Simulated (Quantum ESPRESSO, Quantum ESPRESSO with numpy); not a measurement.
# KBr: polar coupling, polarons and model mobilities

Estimate the carrier mobilities of KBr from masses, dielectric constants, phonons and deformation potentials. The cell was relaxed beforehand at this level; its volume lies 15.2 % under that of the starting entry.

Main program and level: Quantum ESPRESSO 7.5; DFT LDA, scalar-relativistic, plane waves, PseudoDojo norm-conserving pseudopotentials.

## Step 1: The starting structure

It takes space group Pm-3m (No. 221, cubic). The conventional cell has a = 3.827 Å, b = 3.827 Å, c = 3.827 Å, α = 90.00°, β = 90.00°, γ = 90.00°. Nearest to K lie 8 Br at 3.31 Å. Br has 8 K at 3.31 Å nearest. Farther neighbours and most contacts between anions are not listed.

## Step 2: Ground state

The self-consistent density of the unstrained cell, on which its band runs build.

scf.in reads:

```
&CONTROL
  calculation = 'scf'
  prefix      = 'x'
  outdir      = './tmp'
  pseudo_dir  = './pseudo'
  tprnfor     = .true.
  tstress     = .true.
/
&SYSTEM
  ibrav       = 0
  nat         = 2
  ntyp        = 2
  ecutwfc     = 72.0
  occupations = 'fixed'
  nbnd        = 10
/
&ELECTRONS
  conv_thr         = 1.0d-12
  mixing_beta      = 0.7
  electron_maxstep = 100
/
ATOMIC_SPECIES
 K      39.0983  K.upf
 Br     79.9040  Br.upf
CELL_PARAMETERS angstrom
     3.827325953    0.000000000    0.000000000
     0.000000000    3.827325953    0.000000000
     0.000000000    0.000000000    3.827325953
ATOMIC_POSITIONS crystal
 K      0.000000000   0.000000000   0.000000000
 Br     0.500000000   0.500000000   0.500000000
K_POINTS automatic
 6 6 6 0 0 0
```

Command:

```
OMP_NUM_THREADS=1 mpirun -n 4 pw.x -nk 4 -in scf.in > scf.out
```

The program printed:

```text
Program PWSCF v.7.5

     This program is part of the open-source Quantum ESPRESSO suite
     for quantum simulation of materials; please cite
         "P. Giannozzi et al., J. Phys.:Condens. Matter 21 395502 (2009);
         "P. Giannozzi et al., J. Phys.:Condens. Matter 29 465901 (2017);
         "P. Giannozzi et al., J. Chem. Phys. 152 154105 (2020);
     in publications or presentations arising from this work. More details at

     Message from routine setup:
[...]
Total force =     0.000000     Total SCF correction =     0.000000

     Computing stress (Cartesian axis) and pressure

          total   stress  (Ry/bohr**3)                   (kbar)     P=       -0.06
  -0.00000040   0.00000000   0.00000000           -0.06        0.00        0.00
   0.00000000  -0.00000040   0.00000000            0.00       -0.06        0.00
   0.00000000   0.00000000  -0.00000040            0.00        0.00       -0.06

     Writing all to output data dir ./tmp/x.save/ :
     XML data file, charge density, pseudopotentials, collected wavefunctions

   JOB DONE.
[key lines of the parts left out:]
!    total energy              =     -91.66229505 Ry
convergence has been achieved in  10 iterations
```

It took 4.3 s on 4 MPI ranks of Arm Neoverse V1, shared host; peak memory 0.08 GiB.

This step gave:

| Quantity | Value |
| --- | --- |
| free energy | -1247.1291 eV |
| energy per atom | -623.5645 eV |
| volume per atom | 28.03 Å³ |
| pressure | -0.006000 GPa |
| gap on the ground-state mesh | 4.034 eV |

At this level the gap is 4.03 eV on the k-mesh of the self-consistent run, which can miss the band edges.

## Step 3: Curvature at the band edges

The curvature is taken from levels at small steps around each extremum, in 13 directions and at two step lengths.

bands.in reads:

```
&CONTROL
  verbosity = 'high'
  calculation = 'bands'
  prefix      = 'x'
  outdir      = './tmp'
  pseudo_dir  = './pseudo'
/
&SYSTEM
  nbnd = 16
  ibrav       = 0
  nat         = 2
  ntyp        = 2
  ecutwfc     = 72.0
  occupations = 'fixed'
/
&ELECTRONS
  diago_full_acc = .true.
  diago_thr_init = 1.0d-9
  conv_thr         = 1.0d-12
  mixing_beta      = 0.7
  electron_maxstep = 100
/
ATOMIC_SPECIES
 K      39.0983  K.upf
 Br     79.9040  Br.upf
CELL_PARAMETERS angstrom
     3.827325953    0.000000000    0.000000000
     0.000000000    3.827325953    0.000000000
     0.000000000    0.000000000    3.827325953
ATOMIC_POSITIONS crystal
 K      0.000000000   0.000000000   0.000000000
 Br     0.500000000   0.500000000   0.500000000
K_POINTS crystal
 212
   0.000000000  0.000000000  0.000000000 1
   0.004873103  0.000000000  0.000000000 1
   0.000000000  0.004873103  0.000000000 1
   0.000000000  0.000000000  0.004873103 1
   0.003445804  0.003445804  0.000000000 1
   0.003445804 -0.003445804  0.000000000 1
   0.003445804  0.000000000  0.003445804 1
   0.003445804  0.000000000 -0.003445804 1
      [... 204 more points cut here ...]
```

Command:

```
OMP_NUM_THREADS=1 mpirun -n 4 pw.x -nk 4 -in bands.in > bands.out
```

The program printed:

```text
[banner, memory and clock lines left out]
Program PWSCF v.7.5

     Atomic positions and unit cell read from directory:
     ./tmp/x.save/

     Message from routine setup:
     using ibrav=0 with symmetry is DISCOURAGED, use correct ibrav instead

     G-vector sticks info

     bravais-lattice index     =            0
     lattice parameter (alat)  =       7.2326  a.u.
     unit-cell volume          =     378.3406 (a.u.)^3
     number of atoms/cell      =            2
     number of atomic types    =            2
     number of electrons       =        16.00
[...]
k = 0.0049 0.0000 0.0000 (  3887 PWs)   bands (ev):

   -24.6318  -9.7130  -8.2322  -8.2322  -8.2322   3.1959   3.1967   3.1967
[...]
k = 0.0000 0.0049 0.0000 (  3887 PWs)   bands (ev):

[...]
k = 0.0000 0.0000 0.0049 (  3887 PWs)   bands (ev):

[...]
[... levels at further points cut ...]
          k = 0.0106-0.0106-0.0106 (  3887 PWs)   bands (ev):

   -24.6318  -9.7135  -8.2325  -8.2325  -8.2309   3.1900   3.1942   3.1942
     7.5641   8.8494   8.8494  13.3111  13.3111  13.3203  16.2377  16.2377

     XML data file, pseudopotentials, collected wavefunctions
```

It took 34 s on 4 MPI ranks; peak memory 0.08 GiB.

This step gave:

| Item | Value |
| --- | --- |
| gap | 4.034 eV |
| least direct gap at the extrema | 4.356 eV |

Principal masses from central differences at 0.008 and 0.03 1/Å; none where several bands meet, where no mass tensor could be fitted or where the gap at the point is too small for a parabola; 0.04 and 0.08 1/Å away from Γ, extrapolated to zero step, since the plane-wave count jumps with k. Band extrema:

| band | point | k1 | k2 | k3 | valleys in the zone | degeneracy | E - E_VBM (eV) | direct gap there (eV) | m1 (m_e) | m2 (m_e) | m3 (m_e) | DOS mass of one valley (m_e) | conductivity mass (m_e) | non-parabolicity (1/eV) |
| --- | --- | --- | --- | --- | --- | --- | --- | --- | --- | --- | --- | --- | --- | --- |
| conduction | Γ | 0 | 0 | 0 | 1 | 1 | 4.034 | 4.356 | 0.301 | 0.301 | 0.301 | 0.301 | 0.301 | - |
| conduction | M | 0 | -0.5 | -0.5 | 3 | 1 | 4.893 | 4.893 | 0.486 | 0.486 | 0.566 | 0.512 | 0.51 | - |
| valence | M | 0 | -0.5 | -0.5 | 3 | 1 | 0 | 4.893 | 0.377 | 2.73 | 2.73 | 1.41 | 0.885 | - |
| valence | Γ | 0 | 0 | 0 | 1 | 3 | -0.3226 | 4.356 | - | - | - | - | - | - |

The refined gap is 4.034 eV, within a few meV of the value on the ground-state mesh.

## Step 4: Deformation potentials

Levels of different cells share no zero. Differences between bands need none; single edges are taken against the potential at the nuclei and a deep semicore band.

This step: DFT LDA, scalar-relativistic, plane waves, PseudoDojo norm-conserving pseudopotentials (Quantum ESPRESSO with numpy post-processing).

This step gave:

```yaml
bulk_modulus: 24.6 GPa
conduction_volume_potential: -3.208 eV, from the deepest semicore band
valence_volume_potential: 0.772 eV, from the deepest semicore band
c11: 54.4 GPa
c12: 9.5 GPa
c44: 8.9 GPa
effective_acoustic_potentials: 3.21 eV, electrons, as the scattering model takes them: the volume part, with a shear part where a uniaxial potential or b and d were obtained; below cubic symmetry the r.m.s. over the strain directions that were run, each counted once
volume_deformation_potential_of_the_gap: -3.979 eV, dE_gap/dlnV
pressure_coefficient_of_the_gap: 162 meV/GPa
```

Central differences at +-0.01; hydro per unit volume strain; trig: xy = yz = xz; mean over a degenerate set; potential at the nuclei: smooth potential under a Gaussian of 0.2 Å, mean over atoms; neither reference gives absolute potentials. Deformation, by row:

| strain | band | point | kx (Å⁻¹) | ky (Å⁻¹) | kz (Å⁻¹) | dE/d(strain), from the electrostatic potential at the nuclei (eV) | the same from the deepest semicore band (eV) | lowest branch less the mean (eV) | highest branch less the mean (eV) |
| --- | --- | --- | --- | --- | --- | --- | --- | --- | --- |
| hydro | conduction | Γ | 0 | 0 | 0 | -3.931 | -3.208 | - | - |
| hydro | valence | M | 0 | -0.821 | -0.821 | 0.048 | 0.772 | - | - |
| zz | conduction | Γ | 0 | 0 | 0 | -3.924 | -3.199 | - | - |
| zz | valence | M | 0 | -0.821 | -0.821 | 1.952 | 2.678 | - | - |
| zz | valence | M | -0.821 | -0.821 | 0 | -3.768 | -3.042 | - | - |
| trig | conduction | Γ | 0 | 0 | 0 | 0.025 | 0.023 | - | - |
| trig | valence | M | 0 | -0.821 | -0.821 | -0.001 | -0.003 | - | - |

One per cent more volume, by uniform scaling, moves the gap of 4.03 eV by -40 meV.

## Step 5: Zone-centre phonons and dielectric response

The response to fields and displacements at Γ gives ε∞, the Born charges and the optical modes.

This step: DFT LDA, scalar-relativistic, plane waves, PseudoDojo norm-conserving pseudopotentials (Quantum ESPRESSO 7.5).

ph.in reads:

```
phonons
&INPUTPH
  prefix = 'x'
  outdir = './tmp'
  fildyn = 'g.dyn'
  tr2_ph = 1.0d-16
  epsil  = .true.
/
0.000000000 0.000000000 0.000000000
```

scf.in is that of step 2.

Command:

```
OMP_NUM_THREADS=1 mpirun -n 4 ph.x -nk 4 -in ph.in > ph.out
```

The program printed:

```text
[banner, memory and clock lines left out]
Program PHONON v.7.5

     ./tmp/x.save/

     IMPORTANT: XC functional enforced from input :
     Exchange-correlation= PW
                           (   1   4   0   0   0   0   0)
     Any further DFT definition will be discarded
     Please, verify this is what you really want

     G-vector sticks info

     Reading collected, re-writing distributed wavefunctions in ./tmp/

     Number and degeneracy of irreps per q-point
       N         xq(1)         xq(2)         xq(3)   N irreps
[...]
freq (    1) =       0.140616 [THz] =       4.690443 [cm-1]
     freq (    2) =       0.140616 [THz] =       4.690443 [cm-1]
     freq (    3) =       0.140616 [THz] =       4.690443 [cm-1]
     freq (    4) =       3.176038 [THz] =     105.941212 [cm-1]
     freq (    5) =       3.176038 [THz] =     105.941212 [cm-1]
     freq (    6) =       3.176038 [THz] =     105.941212 [cm-1]
 **************************************************************************

     Mode symmetry, O_h (m-3m)  point group:

     freq (   1-   3) =          4.7  [cm-1]   --> T_1u G_15  G_4- I
     freq (   4-   6) =        105.9  [cm-1]   --> T_1u G_15  G_4- I
```

The job ended after 52 s (4 MPI ranks; peak memory 0.29 GiB; 3.4 min of CPU time).

Numbers from this step:

```yaml
gamma_frequencies: 4.69, 4.69, 4.69, 105.9, 105.9, 105.9 cm⁻¹ (negative: imaginary), no sum rule, no LO-TO term
gamma_symmetry: T_1u G_15 G_4- I, T_1u G_15 G_4- I, T_1u G_15 G_4- I, T_1u G_15 G_4- I, T_1u G_15 G_4- I, T_1u G_15 G_4- I
```

ε∞:

```
3.15 0.00 0.00
0.00 3.15 0.00
0.00 0.00 3.15
```

Born charge (rows field, columns displacement), before the sum rule (e), principal values of the symmetric part by kind of site:

```
atom  atoms with these values    low  middle   high   mean
  K1                        1   1.19    1.19   1.19   1.19
 Br2                        1  -1.20   -1.20  -1.20  -1.20
```

In full for Br2:

```
-1.20  0.00  0.00
 0.00 -1.20  0.00
 0.00  0.00 -1.20
```

Normalised displacements of the dynamical-matrix file; no sum rule. The modes at Γ (shares of kinetic energy by element, %):

```
mode  frequency (cm⁻¹)          symmetry  K %  Br %
   1               4.7  T_1u G_15 G_4- I   33    67
   2               4.7  T_1u G_15 G_4- I   33    67
   3               4.7  T_1u G_15 G_4- I   33    67
   4             105.9  T_1u G_15 G_4- I   67    33
   5             105.9  T_1u G_15 G_4- I   67    33
   6             105.9  T_1u G_15 G_4- I   67    33
```

Displacements in mode 4 (105.9 cm⁻¹), the largest set to 1:
```
K1   0.63  1.00  0.00
Br2 -0.31 -0.49  0.00
```

The ε∞ is isotropic, 3.15. Mean Born charge (rows field, columns displacement), before the sum rule: K1 1.19, Br2 -1.20 e.

## Step 6: Modes, infrared intensities and the static constant

The dynamical matrix is diagonalised with the sum rule, and the modes' dipoles give the ionic part of the static constant.

dynmat.in reads:

```
&INPUT
  fildyn = 'g.dyn'
  asr    = 'simple'
  fileig = 'dynmat.eig'
  lperm  = .true.
/
```

Command:

```
dynmat.x -in dynmat.in > dynmat.out
```

The program printed:

```text
[banner, memory and clock lines left out]
Program DYNMAT v.7.5

     Reading Dynamical Matrix from file g.dyn
     ...Force constants read
     ...epsilon and Z* read
     A direction for q was not specified:TO-LO splitting will be absent

     Polarizability (A^3 units)
     multiply by 0.582245 for Clausius-Mossotti correction
         9.603131    0.000000    0.000000
         0.000000    9.603131    0.000000
         0.000000    0.000000    9.603131

     IR activities are in (D/A)^2/amu units

# mode   [cm-1]    [THz]      IR
    1     -0.00   -0.0000    0.0000
    2     -0.00   -0.0000    0.0000
    3      0.00    0.0000    0.0000
    4    105.82    3.1724    1.2636
    5    105.82    3.1724    1.2636
    6    105.82    3.1724    1.2636

Electronic dielectric permittivity tensor (relative, adimensional)
[...]
... with zone-center polar mode contributions
[...]
-0.000000    7.445501   -0.000000
        -0.000000   -0.000000    7.445501
```

Elapsed: 0.46 s, on 1 thread; peak memory 0.29 GiB.

This step gave:

* frequencies: 0, 0, 0, 105.8, 105.8, 105.8 cm⁻¹

Unit eigenvectors of the mass-weighted matrix after the sum rule; no LO-TO term. The modes at Γ (shares of kinetic energy by element, %):

| mode | frequency (cm⁻¹) | symmetry | K % | Br % |
| --- | --- | --- | --- | --- |
| 1 | 0.0 | T_1u G_15 G_4- I | 33 | 67 |
| 2 | 0.0 | T_1u G_15 G_4- I | 33 | 67 |
| 3 | 0.0 | T_1u G_15 G_4- I | 33 | 67 |
| 4 | 105.8 | T_1u G_15 G_4- I | 67 | 33 |
| 5 | 105.8 | T_1u G_15 G_4- I | 67 | 33 |
| 6 | 105.8 | T_1u G_15 G_4- I | 67 | 33 |

Each mode apart, no LO-TO term. Lines of the infrared spectrum (strongest = 100):

```csv
position (cm⁻¹),lines merged,label,"IR intensity, relative"
106,3,T_1u G_15 G_4- I,100
```

ε₀ (ions relaxed, fixed cell):

```
7.45 0.00 0.00
0.00 7.45 0.00
0.00 0.00 7.45
```

The highest mode in this list at Γ, 105.8 cm⁻¹, has its largest share on K (67 % of the kinetic energy). The infrared spectrum is led by the line at 106 cm⁻¹ (T_1u G_15 G_4- I).

## Step 7: Zone-centre modes with the field of longitudinal waves

dynmat.in reads:

```
&INPUT
  fildyn = 'g.dyn'
  asr    = 'simple'
  fileig = 'dynmat.eig'
  q(1)   = 1.0
  q(2)   = 0.0
  q(3)   = 0.0
/
```

Command:

```
dynmat.x -in dynmat.in > dynmat.out
```

The program printed:

```text
[banner, memory and clock lines left out]
Program DYNMAT v.7.5

     Reading Dynamical Matrix from file g.dyn
     ...Force constants read
     ...epsilon and Z* read

     Polarizability (A^3 units)
     multiply by 0.582245 for Clausius-Mossotti correction
         9.603131    0.000000    0.000000
         0.000000    9.603131    0.000000
         0.000000    0.000000    9.603131

     IR activities are in (D/A)^2/amu units

# mode   [cm-1]    [THz]      IR
    1     -0.00   -0.0000    0.0000
    2      0.00    0.0000    0.0000
    3      0.00    0.0000    0.0000
    4    105.82    3.1724    1.2636
    5    105.82    3.1724    1.2636
    6    162.62    4.8754    1.2636
```

Run time: 0.45 s. Hardware: 1 thread; peak memory 0.29 GiB.

Numbers from this step:

```yaml
frequencies: 0, 0, 0, 105.8, 105.8, 162.6 cm⁻¹
```

## Step 8: Models fed with these numbers

The masses and dielectric data now enter closed formulas: Feynman's polaron for polar coupling, and, with the potentials and the stiffness, relaxation times for acoustic, polar and impurity scattering.

This step: DFT LDA, scalar-relativistic, plane waves, PseudoDojo norm-conserving pseudopotentials (Quantum ESPRESSO with numpy post-processing).

This step gave:

```yaml
electron_hydrogenic_level: 74 meV, effective-mass donor or acceptor, conductivity mass and static constant
electron_bohr_radius: 13.1 Å
```

Parabolic valleys; elastic rates added, polar scattering with in-scattering (Rode's ladder). Electrons at 300 K, model:

| n = N_ionised (cm^-3) | mobility (cm²/Vs) | \|S\| (uV/K) | conductivity (S/cm) | power factor (uW/cm K²) |
| --- | --- | --- | --- | --- |
| 1.00e15 | 52.5 | 939 | 0.00841 | 0.00742 |
| 1.00e16 | 52.1 | 742 | 0.0835 | 0.046 |
| 1.00e17 | 50.6 | 547 | 0.811 | 0.242 |
| 1.00e18 | 47.1 | 357 | 7.55 | 0.964 |
| 1.00e19 | 47.4 | 177 | 75.9 | 2.38 |
| 1.00e20 | 54.9 | 53 | 879 | 2.48 |

Isotropic Froehlich model, one effective LO mode; binding, v, w, mass and radius near 0 K, while the mobility takes v and w at 300 K. Polarons, by row:

```csv
carrier,Froehlich alpha,alpha hw (meV),Feynman binding energy (meV),v,w,model mass v²/w² (band masses),radius (Å),Hellwarth mobility at 300 K (cm²/Vs)
electron,2.61,52.6,54.8,3.3,2.57,1.65,38,32.1
hole,5.64,114,127,4.42,1.91,5.34,10.6,2.57
```

300 K, model. The mobility, electron, mobility by carriers:

| carriers (cm^-3) | mobility, electron, mobility (cm²/Vs) |
| --- | --- |
| 1.0e15 | 52.5 |
| 1.0e16 | 52.1 |
| 1.0e17 | 50.6 |
| 1.0e18 | 47.1 |
| 1.0e19 | 47.4 |
| 1.0e20 | 54.9 |

Models at n = N_ionised = 1e16 cm^-3; no intervalley or optical deformation scattering. Electron mobility against temperature; values in cm²/Vs:

| temperature (K) | Hellwarth polaron | acoustic | polar optical | impurity | total |
| --- | --- | --- | --- | --- | --- |
| 100 | 95.1 | 27000 | 332 | 6980 | 283 |
| 150 | 54.6 | 14700 | 129 | 10900 | 122 |
| 200 | 42 | 9550 | 81.5 | 15300 | 78.9 |
| 300 | 32.1 | 5200 | 53.2 | 24700 | 52.1 |
| 400 | 27.7 | 3380 | 43.2 | 35200 | 42.3 |
| 500 | 25 | 2420 | 37.7 | 46400 | 36.9 |
| 700 | 21.7 | 1460 | 31.5 | 70900 | 30.6 |

Models at n = N_ionised = 1e16 cm^-3; no intervalley or optical deformation scattering. Hole mobility, Hellwarth polaron against temperature:

```csv
temperature (K),"hole mobility, Hellwarth polaron (cm²/Vs)"
100,6.17
150,3.56
200,2.92
300,2.57
400,2.44
500,2.37
700,2.25
```

Formulas: α = (e²/4πε₀ħ)(1/ε∞ − 1/ε₀)√(m/2ħω) with the density-of-states mass of one valley; Feynman's variational v and w at temperature (Ōsaka), with Hellwarth's mobility on the conductivity mass; acoustic rate ∝ D² kT g(E)/C; Brooks–Herring impurities; elastic rates added at each energy, and the polar term solved with its in-scattering on Rode's ladder of energies E ± ħω; hydrogenic level 13.6 eV · m/ε₀² on the conductivity mass. The relaxation-time rows were computed again from the same inputs, since a first pass had left out the in-scattering and read low.

The models took:

| Item | Value |
| --- | --- |
| masses from | DFT LDA, scalar-relativistic, plane waves, PseudoDojo norm-conserving pseudopotentials  |
| coupling from | DFT LDA, scalar-relativistic, plane waves, PseudoDojo norm-conserving pseudopotentials  |
| ε∞ | 3.152  |
| ε static | 7.446  |
| LO energy | 20.16 meV, effective (Hellwarth-Biaggio B) |
| longitudinal modulus | 43.6 GPa |
| potential reference | deepest semicore band  |
| electron DOS mass | 0.301 m_e, one valley and band |
| electron conductivity mass | 0.301 m_e |
| electron valleys or bands | 1  |
| electron deformation potential | 3.21 eV (0.5 at least) |
| hole DOS mass | 1.41 m_e, one valley and band |
| hole conductivity mass | 0.885 m_e |
| hole valleys or bands | 3  |

## Step 9: Summary of results

| Property | Result |
| --- | --- |
| electron polaron | α = 2.61, binding 54.8 meV, Hellwarth mobility (polar modes) 32.1 cm²/Vs at 300 K |
| hole polaron | α = 5.64, binding 127 meV, Hellwarth mobility (polar modes) 2.57 cm²/Vs at 300 K |
| electron mobility, model, 300 K, 1e17 cm⁻³ | 50.6 cm²/Vs |
| electron hydrogenic level | 74 meV, effective-mass donor or acceptor, conductivity mass and static constant |
| electron bohr radius | 13.1 Å |

The relaxation-time mobilities include in-scattering, computed again from the inputs after a first pass without it. Both carriers couple with intermediate strength, and form large polarons of raised mass. No relaxation-time mobility is given for the hole: its polar coupling is too strong for a scattering picture. The continuum model cannot tell whether a carrier traps itself on a few atoms, as holes do in many halides and oxides. Two models stand side by side: the polaron model dresses the carrier and counts polar modes alone, while the relaxation-time model keeps the bare mass and adds acoustic and impurity scattering, so their mobilities need not agree. Hellwarth's formula also reads low where kT is well under the phonon energy, by about 3kT/2ħω. For electrons at 300 K and 1e16 cm⁻³ the polar optical scattering limits the model's mobility. These are closed-form models on parabolic, isotropic bands, good for trends. They leave out intervalley, optical deformation and piezoelectric scattering, so where polar coupling is weak the mobilities can be several times too high, for holes up to ten times. Semilocal functionals usually give gaps that are too small, and light masses that are too light along with them. Spin–orbit coupling is left out, which can shift and split bands of the heavier elements.

[Launcher and loader lines and one remark on files are left out of these logs.]

[Logs are printed without paths, hosts, clocks, repeated set-up lines and the standing remarks that a program may print on its own settings, such as how far it seeks lower states.]

[Hosts, paths, dates, database ids (printed as entryN), source tags and the programs' standing remarks are cut or masked in the printed files.]
